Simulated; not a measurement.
# Ni_Al (0) in a 96-atom cell of Al3GaN4 (Pm)

One charge state (0) of a substitutional impurity in Al3GaN4 (Pm), run in a cell of 96 host atoms with 1 Al taken out and 1 Ni put in.

Method: plane-wave PAW DFT, PBEsol; relaxation and single points of a defect supercell.

## (1) The structure

The cell holds 96 atoms: 35 Al, 12 Ga, 48 N and 1 Ni. Its edges and angles: a = 10.087 Å, b = 9.390 Å, c = 10.836 Å, α = 90.0°, β = 90.0°, γ = 90.0°. It derives from Al3GaN4 (space group Pm). Nearest the centre at fractional (0.500, 0.500, 0.417): Ni66 at 0.00 Å, N85 at 1.90 Å, N69 at 1.90 Å, N23 at 1.90 Å, N78 at 1.90 Å, Al73 at 3.10 Å, Ga68 at 3.10 Å, Ga84 at 3.10 Å.

Known beforehand: the electronic dielectric constant, (4.99, 4.79, 4.80), and the static one, (9.98, 8.63, 8.67), from a response run on this crystal (DFPT, PBEsol) at that run's own cell.

The cell's shortest repeat is 9.4 Å.

The total moment is held at 1 μB.

## (2) Relaxation, PBEsol

Random displacements of about 0.05 Å break the site symmetry at the start, so that the relaxation can reach a distorted minimum if there is one. Forces are taken at one point at (¼, ¼, ¼). The electron count is odd, so at least one spin is unpaired; this run locks the moment at 1 μB.

File q0_M1.relax/input.yaml:

```yaml
crystal:
  lattice:
    - [10.08692036, 0.0, 0.00025278]
    - [0.0, 9.39015678, 0.0]
    - [-0.00644816, 0.0, 10.83601904]
  atoms:
    - { symbol: Al, position: [0.25011429, 0.16666667, 0.08366547] }
    - { symbol: Al, position: [0.00045975, 0.16666667, 0.41740262] }
    - { symbol: Al, position: [0.00054363, 0.0, 0.16584607] }
    - { symbol: Ga, position: [0.24970976, 0.0, 0.33310101] }
    - { symbol: "N", position: [0.05558729, 0.0, 0.33316331] }
    - { symbol: "N", position: [0.06122767, 0.16666667, 0.08357752] }
    - { symbol: "N", position: [0.31256195, 0.16666667, 0.42009678] }
    - { symbol: "N", position: [0.31159516, 0.0, 0.16314772] }
    - { symbol: Al, position: [0.25011429, 0.16666667, 0.58366547] }
    - { symbol: Al, position: [0.00045975, 0.16666667, 0.91740262] }
    - { symbol: Al, position: [0.00054363, 0.0, 0.66584607] }
    - { symbol: Ga, position: [0.24970976, 0.0, 0.83310101] }
    - { symbol: "N", position: [0.05558729, 0.0, 0.83316331] }
    - { symbol: "N", position: [0.06122767, 0.16666667, 0.58357752] }
    - { symbol: "N", position: [0.31256195, 0.16666667, 0.92009678] }
    - { symbol: "N", position: [0.31159516, 0.0, 0.66314772] }
    - { symbol: Al, position: [0.25011429, 0.5, 0.08366547] }
    - { symbol: Al, position: [0.00045975, 0.5, 0.41740262] }
    - { symbol: Al, position: [0.00054363, 0.33333333, 0.16584607] }
    - { symbol: Ga, position: [0.24970976, 0.33333333, 0.33310101] }
    - { symbol: "N", position: [0.05558729, 0.33333333, 0.33316331] }
    - { symbol: "N", position: [0.06122767, 0.5, 0.08357752] }
    - { symbol: "N", position: [0.31256195, 0.5, 0.42009678] }
    - { symbol: "N", position: [0.31159516, 0.33333333, 0.16314772] }
    - { symbol: Al, position: [0.25011429, 0.5, 0.58366547] }
    - { symbol: Al, position: [0.00045975, 0.5, 0.91740262] }
    - { symbol: Al, position: [0.00054363, 0.33333333, 0.66584607] }
    - { symbol: Ga, position: [0.24970976, 0.33333333, 0.83310101] }
    - { symbol: "N", position: [0.05558729, 0.33333333, 0.83316331] }
    - { symbol: "N", position: [0.06122767, 0.5, 0.58357752] }
    - { symbol: "N", position: [0.31256195, 0.5, 0.92009678] }
    - { symbol: "N", position: [0.31159516, 0.33333333, 0.66314772] }
    - { symbol: Al, position: [0.25011429, 0.83333333, 0.08366547] }
    - { symbol: Al, position: [0.00045975, 0.83333333, 0.41740262] }
    - { symbol: Al, position: [0.00054363, 0.66666667, 0.16584607] }
    - { symbol: Ga, position: [0.24970976, 0.66666667, 0.33310101] }
    - { symbol: "N", position: [0.05558729, 0.66666667, 0.33316331] }
    - { symbol: "N", position: [0.06122767, 0.83333333, 0.08357752] }
    - { symbol: "N", position: [0.31256195, 0.83333333, 0.42009678] }
    - { symbol: "N", position: [0.31159516, 0.66666667, 0.16314772] }
    - { symbol: Al, position: [0.25011429, 0.83333333, 0.58366547] }
    - { symbol: Al, position: [0.00045975, 0.83333333, 0.91740262] }
    - { symbol: Al, position: [0.00054363, 0.66666667, 0.66584607] }
    - { symbol: Ga, position: [0.24970976, 0.66666667, 0.83310101] }
    - { symbol: "N", position: [0.05558729, 0.66666667, 0.83316331] }
    - { symbol: "N", position: [0.06122767, 0.83333333, 0.58357752] }
    - { symbol: "N", position: [0.31256195, 0.83333333, 0.92009678] }
    - { symbol: "N", position: [0.31159516, 0.66666667, 0.66314772] }
    - { symbol: Al, position: [0.75011429, 0.16666667, 0.08366547] }
    - { symbol: Al, position: [0.50045975, 0.16666667, 0.41740262] }
    - { symbol: Al, position: [0.50054363, 0.0, 0.16584607] }
    - { symbol: Ga, position: [0.74970976, 0.0, 0.33310101] }
    - { symbol: "N", position: [0.55558729, 0.0, 0.33316331] }
    - { symbol: "N", position: [0.56122767, 0.16666667, 0.08357752] }
    - { symbol: "N", position: [0.81256195, 0.16666667, 0.42009678] }
    - { symbol: "N", position: [0.81159516, 0.0, 0.16314772] }
    - { symbol: Al, position: [0.75011429, 0.16666667, 0.58366547] }
    - { symbol: Al, position: [0.50045975, 0.16666667, 0.91740262] }
    - { symbol: Al, position: [0.50054363, 0.0, 0.66584607] }
    - { symbol: Ga, position: [0.74970976, 0.0, 0.83310101] }
    - { symbol: "N", position: [0.55558729, 0.0, 0.83316331] }
    - { symbol: "N", position: [0.56122767, 0.16666667, 0.58357752] }
    - { symbol: "N", position: [0.81256195, 0.16666667, 0.92009678] }
    - { symbol: "N", position: [0.81159516, 0.0, 0.66314772] }
    - { symbol: Al, position: [0.75011429, 0.5, 0.08366547] }
    - { symbol: Ni, position: [0.50045975, 0.5, 0.41740262], spin: 1.0 }
    - { symbol: Al, position: [0.50054363, 0.33333333, 0.16584607] }
    - { symbol: Ga, position: [0.74970976, 0.33333333, 0.33310101] }
    - { symbol: "N", position: [0.55558729, 0.33333333, 0.33316331] }
    - { symbol: "N", position: [0.56122767, 0.5, 0.08357752] }
    - { symbol: "N", position: [0.81256195, 0.5, 0.42009678] }
    - { symbol: "N", position: [0.81159516, 0.33333333, 0.16314772] }
    - { symbol: Al, position: [0.75011429, 0.5, 0.58366547] }
    - { symbol: Al, position: [0.50045975, 0.5, 0.91740262] }
    - { symbol: Al, position: [0.50054363, 0.33333333, 0.66584607] }
    - { symbol: Ga, position: [0.74970976, 0.33333333, 0.83310101] }
    - { symbol: "N", position: [0.55558729, 0.33333333, 0.83316331] }
    - { symbol: "N", position: [0.56122767, 0.5, 0.58357752] }
    - { symbol: "N", position: [0.81256195, 0.5, 0.92009678] }
    - { symbol: "N", position: [0.81159516, 0.33333333, 0.66314772] }
    - { symbol: Al, position: [0.75011429, 0.83333333, 0.08366547] }
    - { symbol: Al, position: [0.50045975, 0.83333333, 0.41740262] }
    - { symbol: Al, position: [0.50054363, 0.66666667, 0.16584607] }
    - { symbol: Ga, position: [0.74970976, 0.66666667, 0.33310101] }
    - { symbol: "N", position: [0.55558729, 0.66666667, 0.33316331] }
    - { symbol: "N", position: [0.56122767, 0.83333333, 0.08357752] }
    - { symbol: "N", position: [0.81256195, 0.83333333, 0.42009678] }
    - { symbol: "N", position: [0.81159516, 0.66666667, 0.16314772] }
    - { symbol: Al, position: [0.75011429, 0.83333333, 0.58366547] }
    - { symbol: Al, position: [0.50045975, 0.83333333, 0.91740262] }
    - { symbol: Al, position: [0.50054363, 0.66666667, 0.66584607] }
    - { symbol: Ga, position: [0.74970976, 0.66666667, 0.83310101] }
    - { symbol: "N", position: [0.55558729, 0.66666667, 0.83316331] }
    - { symbol: "N", position: [0.56122767, 0.83333333, 0.58357752] }
    - { symbol: "N", position: [0.81256195, 0.83333333, 0.92009678] }
    - { symbol: "N", position: [0.81159516, 0.66666667, 0.66314772] }
  host:
    repeats: [2, 3, 2]
    atoms:
      - { symbol: Al, position: [0.50022857, 0.5, 0.16733093] }
      - { symbol: Al, position: [0.00091951, 0.5, 0.83480524] }
      # ... 6 more atoms of the perfect host
basis:
  ecutwfc: 420
  xc_grid: 2
hamiltonian:
  xc: pbesol
kpoints:
  mp_grid: { grid: [1, 1, 1], shift: [0.25, 0.25, 0.25] }
magnetization:
  spin_polarized: true
  initial_magnetization: 1
  spin_locking: { lock_magnetization: hard }
scf:
  occupations: { method: fixed }
  max_iter: 80
output:
  forces: true
  charged_corrections:
    epsilon: [4.99, 4.79, 4.8]
    static_epsilon: [9.98, 8.63, 8.67]
    defect_position: [0.50046, 0.5, 0.417403]
relax:
  f_tol: 0.02
  max_steps: 80
  random_displacement: { amplitude: 0.05, seed: 3161 }
checkpoint:
  write: "../q0_M1.relax.run"
  compress: false
  write_wavefunctions: true
  write_every: 100000
```

Command:

```
$ dft run input.yaml --threads 4 --pin off --max-ram 14131MiB --backend cpu --events-out ev --progress --plain --runs-dir out
```

Numbers of over 12 decimals in the logs are rounded to 6 here.

The log of the run:

```text
[... repeated set-up lines and file paths are left out, and long positions are rounded to six places ...]
Engine: dft, x86_64-unknown-linux-gnu
Pseudopotentials: kind: paw
Pseudopotential: Al, paw, valence charge 3, recommended cutoff 420 eV (normal), Al.paw
Pseudopotential: Ga, paw, valence charge 13, recommended cutoff 420 eV (normal), Ga.paw
Pseudopotential: N, paw, valence charge 5, recommended cutoff 420 eV (normal), N.paw
Pseudopotential: Ni, paw, valence charge 18, recommended cutoff 420 eV (normal), Ni.paw
Functional definition: PBEsol
  exchange = pbesol_x
  correlation = pbesol_c
Crystal: 96 atoms, lattice volume = 1026.364 Å³
Basis set: ecut = 420 eV, 20007 PW (Γ), exchange–correlation on 144×128×150 points (8 copies of the dense FFT grid, shifted against one another)
Bands: 356, of which v1, the nominal top of the filled ones, is band 260 counted from 1 (259 counted from 0)
Symmetry: 1 space group operations
k-points: 1
Non-local potential: Al, projectors of the file, l = 0: 2, l = 1: 2, l = 2: 1
Non-local potential: Ga, projectors of the file, l = 0: 2, l = 1: 2, l = 2: 3, l = 3: 1
Non-local potential: N, projectors of the file, l = 0: 2, l = 1: 2, l = 2: 1
Non-local potential: Ni, projectors of the file, l = 0: 3, l = 1: 2, l = 2: 3, l = 3: 1
PAW form: soft (Blöchl's): semilocal exchange-correlation on the pseudo side does not see the compensation charge
PAW frozen core: Al, regenerated for the run's functional, and the local potential with it (the file was generated under x = pbe(κ = 0.804, μ = 0.219515), c = pbe(β = 0.066725))
PAW frozen core: Ga, regenerated for the run's functional, and the local potential with it (the file was generated under x = pbe(κ = 0.804, μ = 0.219515), c = pbe(β = 0.066725))
PAW frozen core: N, regenerated for the run's functional, and the local potential with it (the file was generated under x = pbe(κ = 0.804, μ = 0.219515), c = pbe(β = 0.066725))
PAW frozen core: Ni, regenerated for the run's functional, and the local potential with it (the file was generated under x = pbe(κ = 0.804, μ = 0.219515), c = pbe(β = 0.066725))
PAW one-centre angular grid: Al, 110 points (default); XC on 64 Gauss nodes
PAW one-centre angular grid: Ga, 590 points (default); XC on 64 Gauss nodes
PAW one-centre angular grid: N, 110 points (default); XC on 64 Gauss nodes
PAW one-centre angular grid: Ni, 590 points (default); XC on 64 Gauss nodes
Initial density: superposition of atomic densities (chi_scale 0.1, normalization cell, long waves kept (reshape's long-wave potential 0.24 eV rms))
Starting moments: Σ|m| = 1 μB on 1 of 96 sites
Initial wavefunctions: pseudopotential atomic-orbital guess
Functional: x = pbesol(κ = 0.804, μ = 0.123457), c = pbesol(β = 0.046)
SCF iter   1: F=—  HF=-87415.517859 eV  |F-HF|=—  |Δ(HF+E_count)|=         —  Δρ=7.10e-2 (↑6.35e-2 ↓7.10e-2)  dr2=1.97e2  dr2_m=9.10e-1  M=1.000 μB ∫|m|=1.109 μB  β_m=0.30  ethr=3.10e-3  ⟨swp⟩=4.0  Hψ=2095  notcnv=0  defer=188
preconditioner: auto → Resta (q_TF=auto, 2.435 Å⁻¹)  ε∞=3.8  [insulator: Δε(μ)=0.035 eV  Ē_g=15.603 eV  n_scr=260 (ndim 8)  ℏωp=26.2 eV  f_vac=0.000  ε∞_Penn≈3.8]
spin=Collinear: Resta preconditioning applied to the charge; magnetization (m = ρ↑ − ρ↓) channel mixes plain (no charge-response kernel on spin).
SCF iter   2: F=—  HF=-87376.348653 eV  |F-HF|=—  |Δ(HF+E_count)|=    3.92e1  Δρ=4.19e-2 (↑4.03e-2 ↓4.19e-2)  dr2=6.07e1  dr2_m=3.15e-1  M=1.000 μB ∫|m|=1.090 μB  β_m=0.37  ethr=3.10e-3  ⟨swp⟩=4.0  Hψ=1270  notcnv=0  defer=188
SCF iter   3: F=—  HF=-87366.602691 eV  |F-HF|=—  |Δ(HF+E_count)|=    9.75e0  Δρ=3.91e-2 (↑2.78e-2 ↓3.91e-2)  dr2=3.76e1  dr2_m=5.06e-1  M=1.000 μB ∫|m|=1.057 μB  β_m=0.36  ethr=3.10e-3  ⟨swp⟩=5.0  Hψ=1264  notcnv=0  defer=189
SCF iter   4: F=—  HF=-87361.119005 eV  |F-HF|=—  |Δ(HF+E_count)|=    5.48e0  Δρ=1.80e-2 (↑1.67e-2 ↓1.80e-2)  dr2=4.96e0  dr2_m=6.72e-2  M=1.000 μB ∫|m|=1.095 μB  β_m=0.57  ethr=3.10e-3  ⟨swp⟩=4.0  Hψ=1257  notcnv=0  defer=188
SCF iter   5: F=—  HF=-87361.034072 eV  |F-HF|=—  |Δ(HF+E_count)|=   8.49e-2  Δρ=1.67e-2 (↑1.37e-2 ↓1.67e-2)  dr2=3.73e0  dr2_m=6.01e-2  M=1.000 μB ∫|m|=1.092 μB  β_m=0.50  ethr=9.55e-4  ⟨swp⟩=2.0  Hψ=1251  notcnv=0  defer=189
SCF iter   6: F=—  HF=-87360.364811 eV  |F-HF|=—  |Δ(HF+E_count)|=   6.69e-1  Δρ=1.21e-2 (↑1.10e-2 ↓1.21e-2)  dr2=1.16e0  dr2_m=2.11e-2  M=1.000 μB ∫|m|=1.119 μB  β_m=0.47  ethr=7.19e-4  ⟨swp⟩=3.0  Hψ=725  notcnv=0  defer=189
SCF iter   7: F=—  HF=-87360.165987 eV  |F-HF|=—  |Δ(HF+E_count)|=   1.99e-1  Δρ=7.85e-3 (↑7.85e-3 ↓7.27e-3)  dr2=5.47e-1  dr2_m=6.43e-2  M=1.000 μB ∫|m|=1.256 μB  β_m=0.57  ethr=2.24e-4  ⟨swp⟩=3.0  Hψ=639  notcnv=0  defer=189
SCF iter   8: F=—  HF=-87360.199553 eV  |F-HF|=—  |Δ(HF+E_count)|=   3.36e-2  Δρ=5.71e-3 (↑5.53e-3 ↓5.71e-3)  dr2=3.45e-1  dr2_m=1.10e-1  M=1.000 μB ∫|m|=1.431 μB  β_m=0.79  ethr=1.05e-4  ⟨swp⟩=2.5  Hψ=795  notcnv=0  defer=188
SCF iter   9: F=—  HF=-87360.297322 eV  |F-HF|=—  |Δ(HF+E_count)|=   9.78e-2  Δρ=5.14e-3 (↑5.14e-3 ↓4.50e-3)  dr2=2.34e-1  dr2_m=8.69e-2  M=1.000 μB ∫|m|=1.620 μB  β_m=0.69  ethr=6.64e-5  ⟨swp⟩=3.0  Hψ=1054  notcnv=0  defer=189
[...]
at 4 of the mixer's solves, the last at iteration 20, it left a direction of its history that read negative out of its fit and stepped the other way along it
SCF 1 converged in 32 iterations: F = -87360.394446 eV  dr2 = 4.87e-8
  greatest PAW one-centre occupation: 1.001 electrons in one spin orbital (limit 2), on the Ni atom at site 65 (counted from 0), in its partial waves of l = 1
relax step   1: F+E_penalty+E_count = -87360.39444639 eV  Δ(F+E_penalty+E_count) = +0.000e0 eV  max|allowed force component| = 2.035e0 eV/Å  Δτ_max = 0.0000 Å  (32 SCF iters, dr2 threshold 1.00e-5 eV, accepted)
[...]
relax step   2: F+E_penalty+E_count = -87362.17733944 eV  Δ(F+E_penalty+E_count) = -1.783e0 eV  max|allowed force component| = 1.173e0 eV/Å  Δτ_max = 0.0481 Å  (10 SCF iters, dr2 threshold 1.00e-4 eV, accepted)
relax step   3: F+E_penalty+E_count = -87363.01469773 eV  Δ(F+E_penalty+E_count) = -8.374e-1 eV  max|allowed force component| = 1.442e-1 eV/Å  Δτ_max = 0.0479 Å  (10 SCF iters, dr2 threshold 8.60e-5 eV, accepted)
relax step   4: F+E_penalty+E_count = -87363.02190666 eV  Δ(F+E_penalty+E_count) = -7.209e-3 eV  max|allowed force component| = 6.694e-2 eV/Å  Δτ_max = 0.0120 Å  (10 SCF iters, dr2 threshold 1.30e-6 eV, accepted)
relax step   5: F+E_penalty+E_count = -87363.02258461 eV  Δ(F+E_penalty+E_count) = -6.780e-4 eV  max|allowed force component| = 2.380e-2 eV/Å  Δτ_max = 0.0050 Å  (10 SCF iters, accepted)
relax step   6: F+E_penalty+E_count = -87363.02241574 eV  Δ(F+E_penalty+E_count) = +1.689e-4 eV  max|allowed force component| = 2.238e-2 eV/Å  Δτ_max = 0.0058 Å  (10 SCF iters, rejected (line search))
[...]
relax step   7: F+E_penalty+E_count = -87363.02269522 eV  Δ(F+E_penalty+E_count) = -1.106e-4 eV  max|allowed force component| = 2.679e-3 eV/Å  Δτ_max = 0.0028 Å  (10 SCF iters, accepted)
NSCF: frozen V_eff on 1 k-points
the band table was solved once a step of the walk had ended and its energy, with any forces and stress, was formed, with the checks that follow a solve (3296 applications of the Hamiltonian). They found nothing against the state; [...]
SCF converged after 10 iterations
Stability checked in part: among states of this total moment the steps that led to this state did not find it unstable. No probe was made; neither looks for a lower state of another moment (fixed_total_moment; see scf.lower_state_search)
Magnetization: 1.0000 μB (260.0000 up, 259.0000 down)
Absolute magnetization: 2.0868 μB (∫|ρ↑−ρ↓|, with the PAW one-centre terms)
Spin contamination: 0.9625 ħ² per cell (⟨S²⟩ above its minimum at these occupations)
Per-site moments (μB) at R_I (Å): [(-9.249997786253842e-6, 0.775501), (8.505421679122283e-5, 0.781668), (-3.69947587415498e-6, 0.781991), [... 93 left out ...]
Free energy (F): -87363.022695 eV
Harris-Foulkes:  -87363.022695 eV  (|F-HF|=1.98e-8)
Internal energy: -87363.022695 eV  (E = F + TS)
E sigma→0 (E₀):  -87363.022695 eV
Fermi energy:    8.549489 (↑ 8.427832, ↓ 8.549489) eV
--- Per-component energies (eV) ---
  E_band       = -169.295160
  E_kinetic    = 8921.497825
  E_local      = -43951.635655  (includes V_loc(G=0)·N_el)
  E_nonlocal   = 8336.366632
  E_hartree    = 19335.435437
  E_xc         = -5197.904664
  E_vxc        = -5549.728164  (∫ρ·V_xc dr)
  E_paw        = -46846.786968  (= ΣΔE_a)
  E_vpaw       = -6596.666371  (= ΣTr[D̂ρ^β])
  E_aug_tail   = 0.004019  (compensation charges beyond the density's cutoff)
  E_ewald      = -27972.570953
  E_core_change = 12.571632  (= ΣΔE_core)
  E_smearing   = -0.000000  (= −TS)
  E_closure    = 0.000000  (closes the sum)
  Σ components = -87363.022695   (vs F -87363.022695, Δ=0.00e0)
--- Forces (eV/Å), atoms counted from 1 ---
  atom   1  Al    -0.00002108    -0.00006019     0.00068814
  atom   2  Al     0.00061007     0.00010534     0.00020478
  [... 17 atoms left out ...]
  atom  20  Ga    -0.00097593     0.00027059     0.00035586
  [... 2 atoms left out ...]
  atom  23  N     -0.00049801     0.00098177    -0.00000917
  [... 1 atom left out ...]
  atom  25  Al     0.00005993    -0.00061846     0.00052216
  [... 40 atoms left out ...]
  atom  66  Ni     0.00224397    -0.00000145     0.00246368
  [... 1 atom left out ...]
  atom  68  Ga    -0.00002378    -0.00063199    -0.00082143
  atom  69  N      0.00121443    -0.00092335    -0.00081351
  [... 3 atoms left out ...]
  atom  73  Al    -0.00254758     0.00071960    -0.00060381
  [... 4 atoms left out ...]
  atom  78  N     -0.00023324    -0.00025406     0.00011308
  [... 5 atoms left out ...]
  atom  84  Ga    -0.00001781     0.00003135    -0.00023950
  atom  85  N     -0.00026003     0.00118606    -0.00031143
  [... 11 atoms left out ...]
  max |Σ_I F_I| component: 9.95e-5 eV/Å
--- Band table (eV) ---
  k-point 0 ↑: bands = ["-95.1044", "-55.8033", "-55.7790", "-55.2872", [... 348 left out ...] "17.5011", "17.5506", "17.5597", "17.6054"]
  k-point 0 ↓: bands = ["-94.3652", "-55.2567", "-54.8114", "-54.6381", [... 348 left out ...] "17.5101", "17.5569", "17.5651", "17.6143"]
--- Relaxed structure (7 steps of the walk, 6 accepted, 0 SCFs on fresh bases) ---
  F+E_penalty+E_count = -87363.02269522 eV   max|allowed force component| = 2.679e-3 eV/Å
  atoms:
    - { symbol: Al, position: [0.249663, 0.165999, 0.083201] }
    - { symbol: Al, position: [0.000207, 0.166381, 0.417247] }
    [... 17 atoms left out ...]
    - { symbol: Ga, position: [0.249831, 0.331547, 0.331992] }
    [... 2 atoms left out ...]
    - { symbol: N, position: [0.310064, 0.498461, 0.419023] }
    [... 1 atom left out ...]
    - { symbol: Al, position: [0.251426, 0.499593, 0.584224] }
    [... 40 atoms left out ...]
    - { symbol: Ni, position: [0.500696, 0.499504, 0.417707] }
    [... 1 atom left out ...]
    - { symbol: Ga, position: [0.749521, 0.333965, 0.333316] }
    - { symbol: N, position: [0.555683, 0.328960, 0.330788] }
    [... 3 atoms left out ...]
    - { symbol: Al, position: [0.750643, 0.500330, 0.583228] }
    [... 4 atoms left out ...]
    - { symbol: N, position: [0.562616, 0.500611, 0.587926] }
    [... 5 atoms left out ...]
    - { symbol: Ga, position: [0.750051, 0.666378, 0.333409] }
    - { symbol: N, position: [0.557096, 0.670358, 0.331659] }
    [... 11 atoms left out ...]
```

Elapsed: 3.2 min, on 4 threads of Intel Xeon 6975P-C (Granite Rapids), shared host; peak memory 4 GiB.

Step by step:

| step | energy less that of the first step (eV) | largest force component (eV/Å) |
| --- | --- | --- |
| 1 | 0.0000 | 2.0350 |
| 2 | -1.7829 | 1.1728 |
| 3 | -2.6203 | 0.1442 |
| 4 | -2.6275 | 0.0669 |
| 5 | -2.6281 | 0.0238 |
| 6 | -2.6280 | 0.0224 |
| 7 | -2.6282 | 0.0027 |

Relaxation step 6 was tried and not accepted.

The atoms that moved most (Å, from the sites as typed, ahead of the random displacement, the mean shift of all atoms taken out):

| atom | dx | dy | dz | length |
| --- | --- | --- | --- | --- |
| N78 | 0.015 | 0.007 | 0.048 | 0.051 |
| N69 | 0.002 | -0.039 | -0.024 | 0.046 |
| N85 | 0.016 | 0.036 | -0.015 | 0.043 |
| N23 | -0.024 | -0.013 | -0.010 | 0.029 |
| Ga20 | 0.002 | -0.015 | -0.011 | 0.019 |
| Al67 | -0.011 | 0.005 | -0.014 | 0.018 |
| Al50 | -0.011 | -0.005 | 0.013 | 0.017 |
| Al25 | 0.014 | -0.002 | 0.007 | 0.016 |

The largest force component ends at 0.0027 eV/Å, within the tolerance of 0.02 eV/Å. The energy fell by 2.63 eV, counted from the randomly displaced start.

Neighbours of Ni66 at the end:

```
atom  distance (Å)
 N23         1.923
 N69         1.939
 N85         1.941
 N78         1.947
Ga68         3.091
Al73         3.093
Al25         3.096
Ga84         3.101
Al75         3.108
Ga36         3.111
Al91         3.116
Ga20         3.123
Al50         3.132
Al82         3.133
Al83         3.149
Al67         3.155
```

(Continued in part 2 of 2.)

[Logs are printed without paths, hosts, clocks, repeated set-up lines and the standing remarks that a program may print on its own settings, such as how far it seeks lower states.]

[Hosts, paths, dates, database ids (printed as entryN), source tags and the programs' standing remarks are cut or masked in the printed files.]

[A defect's name tells the site on which it was built; relaxed atoms can leave that site.]

[For some hosts the program warned that the k-mesh of the response run may be too coarse for force constants and the static dielectric constant; such warnings are not shown here.]
